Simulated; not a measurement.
# Charge state −1 of S_Cd in CdS (F-43m), part 2 of 2

Aim: the structure, spin and electronic states of S_Cd in CdS (F-43m) with charge −1. The model is a cell of 54 host atoms with 1 Cd taken out and 1 S put in.

Plane-wave PAW DFT, r2SCAN; relaxation and single points of a defect supercell at fixed charge in a uniform background.

So far. Step 2 (Geometry, r2SCAN): Among the atoms that came to bonding distance: S24–S47 2.09 Å (from 2.55).

## 3. Single point

Level of this step: plane-wave PAW DFT, r2SCAN; single point of a charged defect supercell on the structure relaxed with r2SCAN; PAW set soft_1.

The relaxed structure is kept and the sampling changed to a 2×2×2 shifted mesh. This run also reports how far each state near the gap is spread, and the spin density at the nuclei.

The sampling is now a 2×2×2 shifted mesh.

File qm1_M1.point/input.yaml:

```yaml
crystal:
  checkpoint: "../qm1_M1.relax.run"
  host: checkpoint
total_charge: -1
basis:
  ecutwfc: 500
  xc_grid: 2
hamiltonian:
  xc: r2scan
  pseudopotentials: { kind: paw, paw: { folder: soft_1 } }
kpoints:
  mp_grid: { grid: [2, 2, 2], shift: [0.5, 0.5, 0.5] }
magnetization:
  spin_polarized: true
  initial_magnetization: 1
  spin_locking: { lock_magnetization: hard }
scf:
  occupations: { method: fermi_dirac, width: 0.01 }
  max_iter: 100
output:
  forces: true
  eigenvalues: true
  charged_corrections:
    epsilon: 6.49
    static_epsilon: 10.34
    defect_position: [0.666667, 0.333333, 0.666667]
  eigenstates: { localisation: true }
  populations: true
  efg: {}
checkpoint:
  read: "../qm1_M1.relax.run"
  write: "../qm1_M1.point.run"
  compress: false
  write_wavefunctions: false
  write_every: 100000
```

Launch:

```
dft run input.yaml --threads 5 --pin off --max-ram 37683MiB --backend cuda --events-out ev --progress --plain --runs-dir out
```

Numbers of over 12 decimals in the logs are rounded to 6 here.

Log:

```text
[...]
crystal.checkpoint: the structure is that of <dir>, a `relax` run, at its step 10: its result, under r2scan at a charge of -1 e; 54 atoms read, 0 with a starting moment; crystal.structure_sha256 for this input is
Cd: output.efg is read without spin–orbit coupling, which moves field gradients at and beside such atoms by some per cent and up to a factor of two; PAW files take it under magnetization.noncollinear and magnetization.spin_orbit
[...]
concurrent solve slots: 4 of 5 are kept, ahead of what memory takes: no pass of the eigensolver takes more rounds on 4
[...]
GPU FFT provider: cuFFT
GPU libraries: cuBLAS 13.8.2, cuFFT 12.4.0, cuSOLVER 12.3.4
Crystal: 54 atoms, lattice volume = 1371.338 Å³
Basis set: ecut = 500 eV, 34717 PW (Γ), exchange–correlation on 192×192×192 points (8 copies of the dense FFT grid, shifted against one another)
Bands: 414, of which v1, the nominal top of the filled ones, is band 345 counted from 1 (344 counted from 0)
Symmetry: 1 space group operations
[...]
k-points: 4 of 8 (time reversal used)
[...]
Stability of the state it starts from, as read at its close in the collinear treatment: not read, because the mixer in use, unlike msr1, does not test its closes by its own steps (another_mixer); its run was given moments
Starting moments: Σ|m| = 1 μB on 54 of 54 sites; this step starts from the density that it was given
[...]
GPU buffer pool allocated for 884736 grid points (all kernels)
[...]
SCF iter  11: F=-240369.444759 eV  HF=-240369.444759 eV  |F-HF|=2.52e-8  |Δ(HF+E_count)|=   8.89e-8  Δρ=7.10e-7 (↑7.10e-7 ↓7.10e-7)  dr2=2.16e-8  dr2_τ=3.62e-10  dr2_m=5.49e-10  M=1.000 μB ∫|m|=1.161 μB  ethr=8.75e-12  ⟨swp⟩=4.0  Hψ=9365  notcnv=0
SCF 1 converged in 11 iterations: F = -240369.444759 eV  dr2 = 2.16e-8
[...]
this state was not tested for a lower state beside it, because the mixer in use, unlike msr1, does not test its closes by its own steps (another_mixer; see scf.mixing.algorithm and scf.lower_state_search)
SCF converged after 11 iterations
Magnetization: 1.0000 μB (345.0000 up, 344.0000 down)
Absolute magnetization: 1.1634 μB (∫|ρ↑−ρ↓|, with the PAW one-centre terms)
[...]
Per-site moments (μB) at R_I (Å): [(-5.36141542292833e-6, 1.048723), (0.014056, 1.045376), (-1.7656470413844722e-7, 1.048416), [... 51 left out ...]
Free energy (F): -240369.444759 eV
[...]
Internal energy: -240369.444759 eV  (E = F + TS)
E sigma→0 (E₀):  -240369.444759 eV
Fermi energy:    7.414308 (↑ 7.632890, ↓ 7.378323) eV
[...]
--- Forces (eV/Å), atoms counted from 1 ---
  atom   1  Cd     0.01702587     0.01540040     0.02179133
  atom   2  S     -0.01976797     0.00279324    -0.00418439
  [... 2 atoms left out ...]
  atom   5  Cd     0.03456112     0.01868441     0.01991829
  [... 5 atoms left out ...]
  atom  11  Cd     0.01268576     0.01681486     0.01829127
  [... 10 atoms left out ...]
  atom  22  S     -0.02328682    -0.02280365    -0.03496973
  [... 1 atom left out ...]
  atom  24  S     -0.02383262    -0.02069355    -0.01997138
  [... 3 atoms left out ...]
  atom  28  S     -0.01749384    -0.11946509     0.05562094
  [... 6 atoms left out ...]
  atom  35  Cd     0.01979706     0.03083007     0.02167024
  [... 4 atoms left out ...]
  atom  40  S     -0.12009331    -0.01516201     0.05433429
  [... 4 atoms left out ...]
  atom  45  Cd     0.03155804     0.03085646     0.04193793
  [... 1 atom left out ...]
  atom  47  S      0.09309933     0.08817592    -0.14350073
  [... 5 atoms left out ...]
  atom  53  Cd     0.01607558     0.01120727     0.01907489
  [... 1 atom left out ...]
  max |Σ_I F_I| component: 2.85e-3 eV/Å
--- PAW observables at the nuclei: V_zz in 10²¹ V/m², potentials from the cell's mean, atoms counted from 1 ---
  [... 8 lines on atoms farther from the defect left out ...]
  atom   5  Cd V_zz =    -4.799981   η = 0.5601   by run symmetry: allowed
            electrostatic potential = -7704.025049 V   contact ρ = 1092709.488945 e/Å³   contact ρ_s (e/Å³): all electrons -0.188262, valence -0.184223
  [... 10 lines on atoms farther from the defect left out ...]
  atom  11  Cd V_zz =    -5.387554   η = 0.2031   by run symmetry: allowed
[...]
atom  22  S  V_zz =    -6.369325   η = 0.0458   by run symmetry: allowed
[...]
atom  24  S  V_zz =   +13.623911   η = 0.4209   by run symmetry: allowed
[...]
atom  28  S  V_zz =    -4.289406   η = 0.2663   by run symmetry: allowed
[...]
atom  35  Cd V_zz =    -4.838072   η = 0.5533   by run symmetry: allowed
[...]
atom  40  S  V_zz =    -4.397696   η = 0.2715   by run symmetry: allowed
[...]
atom  45  Cd V_zz =    -7.143612   η = 0.2805   by run symmetry: allowed
[...]
atom  47  S  V_zz =   -30.325380   η = 0.6923   by run symmetry: allowed
[...]
atom  53  Cd V_zz =    -5.442781   η = 0.2000   by run symmetry: allowed
[...]
--- Charged-cell corrections in eV (Makov–Payne, q = -1.000 e, ε = 6.490 of the electrons, 10.340 with the ions) ---
[...]
E_corr1          = +0.288404  (monopole, q²α_M/2εL)
  F Makov-Payne    = n/a  (the rows are of the electrons' constant alone; dft place-levels tells what screens the charge)
[...]
--- Band table (eV; the first three rows and the last of 8) ---
[...]
[... further k-points left out ...]
--- Löwdin populations: 54 sites ---
  site symbol       q [e]    m [muB]
     0     Cd     18.7085    -0.0000
     1      S      7.1171     0.0165
  [... 2 atoms left out ...]
     4     Cd     18.7099    -0.0007
  [... 5 atoms left out ...]
    10     Cd     18.7069    -0.0011
  [... 10 atoms left out ...]
    21      S      7.0440     0.0011
  [... 1 atom left out ...]
    23      S      6.5821     0.0525
  [... 3 atoms left out ...]
    27      S      6.9817     0.1229
  [... 6 atoms left out ...]
    34     Cd     18.7102    -0.0005
  [... 4 atoms left out ...]
    39      S      6.9817     0.1191
  [... 4 atoms left out ...]
    44     Cd     18.7171    -0.0002
  [... 1 atom left out ...]
    46      S      6.1682     0.6050
  [... 5 atoms left out ...]
    52     Cd     18.7072    -0.0011
  [... 1 atom left out ...]
  spilling = 0.007314 (of n_electrons = 689.000000)
```

Elapsed: 28 s, on 1 × NVIDIA H100 80GB HBM3 with 5 threads of AMD EPYC 7R13 (Zen 3), shared host; peak memory 3.8 GiB.

The column dr2 measures how far the density is from self-consistency, as an energy; F and HF (Harris–Foulkes) agree once it is small.

Under r2SCAN at a 2×2×2 shifted mesh the largest force component on this structure is 0.14 eV/Å, so it isn't at rest in these settings.

From eigenstates.tsv, first k-point; energies on the run's zero. The participation number counts the atoms that a state is spread over, of 54; bands count from 0.

```csv
spin,band,energy (eV),occupation,participation,largest share on,share
down,338,5.809,1.00,23.9,S22,0.13
down,339,5.832,1.00,30.0,S40,0.07
down,340,6.020,1.00,19.9,S22,0.15
down,341,6.148,1.00,21.7,S40,0.13
down,342,6.149,1.00,25.2,S28,0.11
down,343,6.956,1.00,3.4,S47,0.51
down,344,7.786,0.00,3.6,S47,0.49
down,345,8.230,0.00,51.4,Cd1,0.03
down,346,9.373,0.00,49.0,Cd43,0.04
down,347,9.651,0.00,43.8,Cd13,0.05
down,348,9.709,0.00,42.0,Cd43,0.05
up,339,5.797,1.00,31.7,S22,0.08
up,340,5.967,1.00,11.8,S22,0.23
up,341,6.102,1.00,29.1,S22,0.11
up,342,6.112,1.00,31.3,S22,0.08
up,343,6.766,1.00,5.3,S47,0.34
up,344,6.800,1.00,3.7,S47,0.47
up,345,8.223,0.00,51.4,Cd1,0.03
up,346,9.368,0.00,49.3,Cd43,0.04
up,347,9.640,0.00,44.1,Cd13,0.05
up,348,9.699,0.00,42.8,Cd43,0.05
up,349,9.757,0.00,38.3,Cd1,0.05
```

Under r2SCAN at the first k-point of a 2×2×2 shifted mesh, the highest filled state is spin down, spread over 3 of 54 atoms, and the lowest empty one, 0.83 eV above it, is spin down, spread over 4 of 54 atoms.

Valence electrons by atom (Löwdin), nearest atoms first, with the excess over far atoms of the same element, which can also hold differences between inequivalent host sites (the log counts sites from 0):

```csv
atom,distance from the centre (Å),electrons,excess
S47,1.17,6.168,-0.952
S22,2.41,7.044,-0.076
S28,2.52,6.982,-0.138
S40,2.53,6.982,-0.138
S24,3.01,6.582,-0.538
Cd45,4.04,18.717,0.007
Cd53,4.05,18.707,-0.003
Cd11,4.06,18.707,-0.003
```

The largest moments in the atoms' spheres: S47 0.32, S28 0.09, S40 0.09, S24 0.03, S2 0.01, S32 0.01 μB.

Isotropic hyperfine couplings from the contact spin densities (Fermi contact term with core polarisation, no dipolar part), the largest:

```csv
atom,isotope,distance from the centre (Å),contact spin density (e/Å³),A (MHz)
Cd9,111Cd,4.14,0.908,-128.1
Cd51,111Cd,4.13,0.891,-125.8
Cd25,111Cd,4.25,0.850,-120.0
Cd37,111Cd,4.25,0.830,-117.1
S28,33S,2.52,1.22,62.1
S40,33S,2.53,1.17,59.4
S47,33S,1.17,0.730,37.2
Cd53,111Cd,4.05,-0.192,27.1
Cd5,111Cd,4.09,-0.188,26.6
Cd35,111Cd,4.09,-0.186,26.2
```

From the caveats of place-levels on the r2SCAN run of this state at a 2×2×2 shifted mesh, each cut to its opening words:

- charge −1 (1 μB): its alignment with the host at atomic sites is doubtful: the mean over the far sites moves by +0.0654 eV from their farther parts to their nearer, more than [...]
- charge −1 (1 μB): flagged: stability check not made

## 4. Outcome

* charge: −1
* total moment: 1.00 μB, locked in the input
* energy gained in the first finished relaxation of this state as set up: 2.51 eV, from the randomly displaced start
* largest displacement from the ideal sites: 1.17 Å
* neighbours of S47: S 2.09, S 2.84, S 2.85, Cd 3.19, S 3.40, Cd 3.68, Cd 3.70 Å
* correction by place-levels, image charge and alignment (r2SCAN): 0.32 eV
* move of S47 off its site: 1.17 Å
* highest filled state at the first k-point: spin down, spread over 3 of 54 atoms
* lowest empty state at the first k-point: 0.83 eV above it, spin down, spread over 4 of 54 atoms
* largest contact hyperfine coupling: -128 MHz (111Cd, Cd9)

At charge −1 the cell relaxes by 2.51 eV from its start (a figure that depends in part on that start) in its first finished relaxation; after the last one (r2SCAN) atoms stand up to 1.17 Å from the ideal sites; at the first k-point the highest filled state is spread over 3 of 54 atoms and the lowest empty one lies 0.83 eV above it. place-levels (r2SCAN) holds charge −1 at 1 μB, and puts (0/−1) at 1.32 eV and (−1/−2) at 1.57 eV above the valence top, with a gap of 1.54 eV. The energy fell by 2.513 eV from the randomly displaced start; against the sites as typed, S47 ends farthest off, by 1.17 Å, once the mean shift is taken out. S47 ends 1.17 Å from where it was put, so the defect's name tells the start alone. Against a neutral run at the same places, place-levels reads the difference in charge as narrow (1.68 Å where it is widest against the cell, wide from 1.76 Å); the carrier so read can be that of either run. What this leaves open: r2SCAN makes the gap too small and tends to spread out bound carriers; spin–orbit coupling, which can matter with heavy atoms, is left out; force components of up to 0.14 eV/Å remain in a run at the final settings.

[Logs are printed without paths, hosts, clocks, repeated set-up lines and the standing remarks that a program may print on its own settings, such as how far it seeks lower states.]

[Hosts, paths, dates, database ids (printed as entryN), source tags and the programs' standing remarks are cut or masked in the printed files.]

[A defect's name tells the site on which it was built; relaxed atoms can leave that site.]

[For some hosts the program warned that the k-mesh of the response run may be too coarse for force constants and the static dielectric constant; such warnings are not shown here.]
